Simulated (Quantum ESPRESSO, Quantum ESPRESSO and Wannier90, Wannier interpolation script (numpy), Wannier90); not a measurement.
# Mo: intrinsic spin Hall effect

How well does Mo turn a charge current into a spin current?

Calculated with Quantum ESPRESSO and Wannier90; PBE, plane waves, spinors with spin–orbit coupling; Wannier interpolation.

Most raw output is cut from this account.

**1. The starting structure**

It takes space group Im-3m (No. 229, cubic). Conventional cell: a = 3.147 Å, b = 3.147 Å, c = 3.147 Å, α = 90.00°, β = 90.00°, γ = 90.00°. Mo has 8 Mo at 2.73 Å nearest.

The cell is taken from the Crystallography Open Database. 

**2. The state with spin–orbit coupling**

A spin Hall current needs spin–orbit coupling here, so the states are spinors from the start. The run fixes the density and the energy scale for the windows of the Wannier step.

scf.in reads:

```
&control
  calculation = 'scf', prefix = 'w', outdir = './tmp', pseudo_dir = './pseudo'
/
&system
  ibrav = 0, nat = 1, ntyp = 1
  ecutwfc = 68
  occupations = 'smearing', smearing = 'fd', degauss = 0.003675
  nbnd = 29
  noncolin = .true., lspinorb = .true.
/
&electrons
  conv_thr = 1e-09, mixing_beta = 0.4, mixing_mode = 'plain', electron_maxstep = 100
/
CELL_PARAMETERS angstrom
 -1.57341500 1.57341500 1.57341500
 1.57341500 -1.57341500 1.57341500
 1.57341500 1.57341500 -1.57341500
ATOMIC_SPECIES
 Mo 1.0 Mo.upf
ATOMIC_POSITIONS crystal
 Mo 0.00000000 0.00000000 0.00000000
K_POINTS automatic
 9 9 9 0 0 0
```

Started as:

```
OMP_NUM_THREADS=1 mpirun -n 4 pw.x -nk 4 -in scf.in > scf.out
```

Wall time 4.9 s (4 MPI ranks of Intel Xeon 6975P-C (Granite Rapids), shared host); 19 s of CPU time.

Numbers from this step:

```yaml
fermi_energy: 21.43 eV
```

The run, held to time reversal, converged; its Fermi energy lies at 21.43 eV on this program's zero.

**3. Reference path**

A path that lies mostly off the mesh serves as the test of the interpolation.

bands.in reads:

```
&control
  calculation = 'bands', prefix = 'w', outdir = './tmp', pseudo_dir = './pseudo', verbosity = 'low'
/
&system
  ibrav = 0, nat = 1, ntyp = 1
  ecutwfc = 68
  occupations = 'smearing', smearing = 'fd', degauss = 0.003675
  nbnd = 29
  noncolin = .true., lspinorb = .true.
/
&electrons
  conv_thr = 1e-09, mixing_beta = 0.4, mixing_mode = 'plain', electron_maxstep = 100, diago_full_acc = .true.
/
CELL_PARAMETERS angstrom
 -1.57341500 1.57341500 1.57341500
 1.57341500 -1.57341500 1.57341500
 1.57341500 1.57341500 -1.57341500
ATOMIC_SPECIES
 Mo 1.0 Mo.upf
ATOMIC_POSITIONS crystal
 Mo 0.00000000 0.00000000 0.00000000
K_POINTS crystal_b
6
 0.00000000 0.00000000 0.00000000 10
 0.50000000 -0.50000000 0.50000000 10
 0.00000000 -0.00000000 0.50000000 10
 0.00000000 0.00000000 0.00000000 10
 0.25000000 0.25000000 0.25000000 10
 0.50000000 -0.50000000 0.50000000 10
```

Started as:

```
OMP_NUM_THREADS=1 mpirun -n 4 pw.x -nk 4 -in bands.in > bands.out
```

Elapsed: 5 s, on 4 MPI ranks; 19 s of CPU time.

**4. States on the Wannier mesh**

This interface needs every point of a uniform mesh, without symmetry, and many empty states for the outer window.

nscf.in reads:

```
&control
  calculation = 'nscf', prefix = 'w', outdir = './tmp', pseudo_dir = './pseudo', verbosity = 'low'
/
&system
  ibrav = 0, nat = 1, ntyp = 1
  ecutwfc = 68
  occupations = 'smearing', smearing = 'fd', degauss = 0.003675
  nbnd = 46
  noncolin = .true., lspinorb = .true.
  nosym = .true., noinv = .true.
/
&electrons
  conv_thr = 1e-09, mixing_beta = 0.4, mixing_mode = 'plain', electron_maxstep = 100, diago_full_acc = .true.
/
CELL_PARAMETERS angstrom
 -1.57341500 1.57341500 1.57341500
 1.57341500 -1.57341500 1.57341500
 1.57341500 1.57341500 -1.57341500
ATOMIC_SPECIES
 Mo 1.0 Mo.upf
ATOMIC_POSITIONS crystal
 Mo 0.00000000 0.00000000 0.00000000
K_POINTS crystal
216
 0.0000000000 0.0000000000 0.0000000000 0.00462963
 0.0000000000 0.0000000000 0.1666666667 0.00462963
 0.0000000000 0.0000000000 0.3333333333 0.00462963
 ... (the rest of the uniform mesh)
```

Started as:

```
OMP_NUM_THREADS=1 mpirun -n 4 pw.x -nk 4 -in nscf.in > nscf.out
```

Run time: 34 s. Hardware: 4 MPI ranks.

**5. The interface to Wannier90**

Overlaps between neighbouring points give spreads and the position operator; the spin matrices serve the spin current.

pw2wan.in reads:

```
&inputpp
  outdir = './tmp', prefix = 'w', seedname = 'w'
  write_mmn = .true., write_amn = .true., write_spn = .true., spn_formatted = .true.
/
```

Started as:

```
OMP_NUM_THREADS=1 mpirun -n 4 pw2wannier90.x -in pw2wan.in > pw2wannier90.out
```

It took 18 s on 4 MPI ranks.

**6. Wannier90**

The subspace is chosen for smoothness across the zone with the frozen states kept; with no localisation steps the functions are the projections of the trial orbitals on that subspace.

w.win reads:

```
num_wann = 18
num_bands = 38
exclude_bands = 1-8
dis_win_max = 62.33
dis_froz_max = 24.43
dis_num_iter = 100
dis_conv_tol = 1e-7
dis_mix_ratio = 0.8
num_iter = 0
conv_tol = 1e-6
conv_window = 4
num_print_cycles = 50
guiding_centres = true
spinors = true
spn_formatted = true
write_u_matrices = true
begin projections
f=0.000000,0.000000,0.000000:s;p;d
end projections
begin unit_cell_cart
ang
 -1.57341500 1.57341500 1.57341500
 1.57341500 -1.57341500 1.57341500
 1.57341500 1.57341500 -1.57341500
end unit_cell_cart
begin atoms_frac
Mo 0.00000000 0.00000000 0.00000000
end atoms_frac
mp_grid = 6 6 6
begin kpoints
 0.0000000000 0.0000000000 0.0000000000
 0.0000000000 0.0000000000 0.1666666667
 0.0000000000 0.0000000000 0.3333333333
 ... (the rest of the uniform mesh)
end kpoints
```

Started as:

```
OMP_NUM_THREADS=1 mpirun -n 4 wannier90.x w > wannier90.out
```

Numbers from this step:

```
gauge-invariant spread : 16.47 Å²
diagonal spread        : 2.89e-4 Å²
off-diagonal spread    : 11.32 Å²
total spread           : 27.79 Å²
```

**7. Check of the interpolation**

Before any sum the model is held against the path.

w.win reads:

```
(the same file with)
geninterp = true
```

Started as:

```
OMP_NUM_THREADS=1 postw90.x w > geninterp.out
```

Wannier model against the run's bands. The electronic bands at the labelled points (eV, zero at the Fermi level; # counts the bands kept):

```csv
point,#3,#4,#5,#6,#7,#8,#9,#10
Γ,-1.39,-1.39,-1.39,-1.39,-1.25,-1.25,1.70,1.70
halfway,-2.67,-2.67,-0.67,-0.67,-0.53,-0.53,0.90,0.90
H,-5.44,-5.44,3.96,3.96,3.96,3.96,4.16,4.16
halfway,-3.33,-3.33,-0.74,-0.74,0.39,0.39,4.41,4.41
N,-3.39,-3.39,1.65,1.65,1.72,1.72,2.36,2.36
halfway,-2.48,-2.48,-1.58,-1.58,1.08,1.08,1.17,1.17
Γ,-1.39,-1.39,-1.39,-1.39,-1.25,-1.25,1.70,1.70
halfway,-2.79,-2.79,-2.77,-2.77,1.66,1.66,1.77,1.77
P,-2.62,-2.62,-2.62,-2.62,2.48,2.48,2.48,2.48
halfway,-3.10,-3.10,-2.86,-2.86,2.26,2.26,2.36,2.36
H,-5.44,-5.44,3.96,3.96,3.96,3.96,4.16,4.16
```

The same for DFT:

```csv
point,#3,#4,#5,#6,#7,#8,#9,#10
Γ,-1.39,-1.39,-1.39,-1.39,-1.25,-1.25,1.70,1.70
H,-5.44,-5.44,3.96,3.96,3.96,3.96,4.16,4.16
N,-3.39,-3.39,1.65,1.65,1.72,1.72,2.36,2.36
Γ,-1.39,-1.39,-1.39,-1.39,-1.25,-1.25,1.70,1.70
P,-2.56,-2.56,-2.56,-2.56,2.48,2.48,2.48,2.48
H,-5.44,-5.44,3.96,3.96,3.96,3.96,4.16,4.16
```

Numbers from this step:

```
miss along the path near the Fermi energy, r.m.s.  : 0.0094 eV
miss along the path near the Fermi energy, largest : 0.0429 eV
```

**8. Berry-phase sums**

Now the model is summed over the zone. Several meshes show the convergence; the finer ones use the symmetry of the state to skip equivalent points.

A script takes Wannier90's subspace and gauge as they are, with no iterations of its own, and reads the exact spin matrices. Pairs of states closer than 0.02 eV are damped in the spin and orbital sums (the key broadening serves the optics alone). Meshes are rounded to multiples of the Wannier mesh, and the results are averaged over the point group, which imposes its zeros and equalities. 

berry.in reads:

```
seed = w
model = wannier90
reduce_mesh = true
fermi_energy = 21.43306
temperature = 300
threads = 4
electrons = 6
meshes = 42 42 42  96 96 96  144 144 144
outer_window = 14.02 62.33
frozen_window = 14.02 24.43
broadening = 0.1
```

Started as:

```
python berry.py berry.in
```

Wall time 26 s (4 threads); peak memory 0.33 GiB.

Counting electrons on the dense mesh moves the Fermi energy by +50 meV from the typed one; the mesh and smearing of the self-consistent run and the miss of the model all enter. All sums of the script use the moved value.

The model follows the run's bands within 1.5 eV of the Fermi energy to 9.4 meV r.m.s. and 43 meV at worst, inside the 50 and 400 meV that were set as limits.

On the meshes from coarse to fine the spin Hall component z:xy at 300 K reads -260, -262 and -263 (hbar/e) S/cm. The last step changes it by under 1 %, so at the Fermi energy the sum has settled for this model.

T = 300 K, mesh [144, 144, 144]. Spin Hall conductivity, z:xy = x:yz = y:zx against shift of the Fermi energy, zero at the neutral filling:

```csv
shift of the Fermi energy (eV),"spin Hall conductivity, z:xy = x:yz = y:zx ((hbar/e) S/cm)"
-1.50,-287
-1.40,-357
-1.35,-334
-1.25,-354
-1.20,-383
-1.10,-418
-1.00,-404
-0.95,-393
-0.85,-372
-0.75,-356
-0.70,-349
-0.60,-336
-0.55,-327
-0.45,-307
-0.35,-292
-0.30,-286
-0.20,-277
-0.10,-269
-0.05,-266
0.00,-263
0.05,-260
0.10,-257
0.20,-249
0.30,-239
0.35,-234
0.45,-226
0.55,-220
0.60,-216
0.70,-211
0.75,-209
0.85,-203
0.95,-194
1.00,-190
1.10,-177
1.20,-179
1.25,-157
1.35,-15.7
1.40,93.2
1.50,176
```

Lorentzian half width 0.1 eV; sound only where both levels lie in the frozen window. Interband conductivity, Re xx = Re yy = Re zz against photon energy:

photon energy (eV), interband conductivity, Re xx = Re yy = Re zz (S/cm) and a bar:
```
    0.000        984 
    0.200       1213 
    0.400       1225 
    0.600       1619 #
    0.800       2435 ###
    1.000       3104 ####
    1.200       3707 #####
    1.400       4715 #######
    1.600       6305 ##########
    1.800       7951 #############
    2.000       9099 ###############
    2.200      10455 ##################
    2.400      10994 ###################
    2.600      10420 ##################
    2.800      10184 ##################
    3.000      10122 #################
    3.200      10437 ##################
    3.400      11304 ####################
    3.600      12181 #####################
    3.800      13172 #######################
    4.000      14832 ##########################
    4.200      16696 ##############################
    4.400      15097 ###########################
    4.600      13708 ########################
    4.800      11519 ####################
    5.000      10046 #################
    5.200       9011 ###############
    5.400       8026 #############
    5.600       7282 ############
    5.800       6432 ##########
    6.000       5301 ########
```

**9. Spin Hall conductivity by postw90**

postw90 gives one component by its own formula, as a check of size and sign.

w.win reads:

```
(the same file with)
berry = true
berry_task = shc
shc_method = qiao
berry_kmesh = 30 30 30
shc_alpha = 1
shc_beta = 2
shc_gamma = 3
kubo_adpt_smr = false
kubo_smr_fixed_en_width = 0.02
fermi_energy_min = 20.4331
fermi_energy_max = 22.4331
fermi_energy_step = 0.1
```

Started as:

```
OMP_NUM_THREADS=1 mpirun -n 4 postw90.x w > shc.out
```

T = 0 K, mesh [30, 30, 30]. Table of spin Hall conductivity, z:xy by shift of the Fermi energy, zero at the Fermi energy typed for the model:

```csv
shift of the Fermi energy (eV),"spin Hall conductivity, z:xy ((hbar/e) S/cm)"
-1.000,-396
-0.900,-399
-0.800,-331
-0.700,-395
-0.600,-324
-0.500,-308
-0.400,-243
-0.300,-180
-0.200,-326
-0.100,-276
0.000,-268
0.100,-222
0.200,-186
0.300,-268
0.400,-311
0.500,-254
0.600,-214
0.700,-175
0.800,-144
0.900,-129
1.000,-351
```

The scan is centred on the Fermi energy typed for the model. At zero temperature and on this coarse mesh it is a rough check: at zero shift it gives -268, and the dense sum at 300 K gave -263 for this component, at a Fermi energy moved by +50 meV.

**10. A check by hand**

The volume an atom is 15.58 Å³, and its cube root, d = 2.50 Å, serves as a length scale. One conductance quantum over that length gives (e²/h)/d = 3.874×10⁻⁵ S / 2.50×10⁻⁸ cm = 1550 S/cm. The computed -263 (ħ/e) × S/cm is -0.17 of that. For a sample with a resistivity of 50 μΩ cm (σ = 2×10⁴ S/cm, a value assumed for the example) the spin Hall angle, θ = (2e/ħ) σ_s/σ, would be 2 × -263/20000 = -2.6 %; authors who leave out the factor 2 quote half of that.

**11. Results**

| Quantity | Value |
| --- | --- |
| spin Hall conductivity z:xy (spin:current,field) at 300 K | -263 (hbar/e) S/cm |
| Wannier functions | 18, miss along the path 9.4 meV r.m.s. near the Fermi energy |

The spin Hall conductivity z:xy is -263 (hbar/e) S/cm. Along the transition series the intrinsic spin Hall conductivity tends to be negative up to about seven s and d electrons an atom and positive beyond, following the sign of L·S. This crystal has 6, and its sign follows the trend. Only the intrinsic part is computed; wherever there are carriers, scattering adds side-jump and skew parts of either sign.

[Logs and program files are shortened in this print: banners, set-up blocks, solver, clock and traceback lines can be left out without a mark of their own.]

[Logs are printed without paths, hosts, clocks, repeated set-up lines and the standing remarks that a program may print on its own settings, such as how far it seeks lower states.]

[Hosts, paths, dates, database ids (printed as entryN), source tags and the programs' standing remarks are cut or masked in the printed files.]

[Where a cell is said to come from a database of computed structures, the database is the Materials Project.]

[Lattice constants of own cells that a recipe calls measured were typed without a cited source.]

[This study's Quantum ESPRESSO runs used version 7.5.]
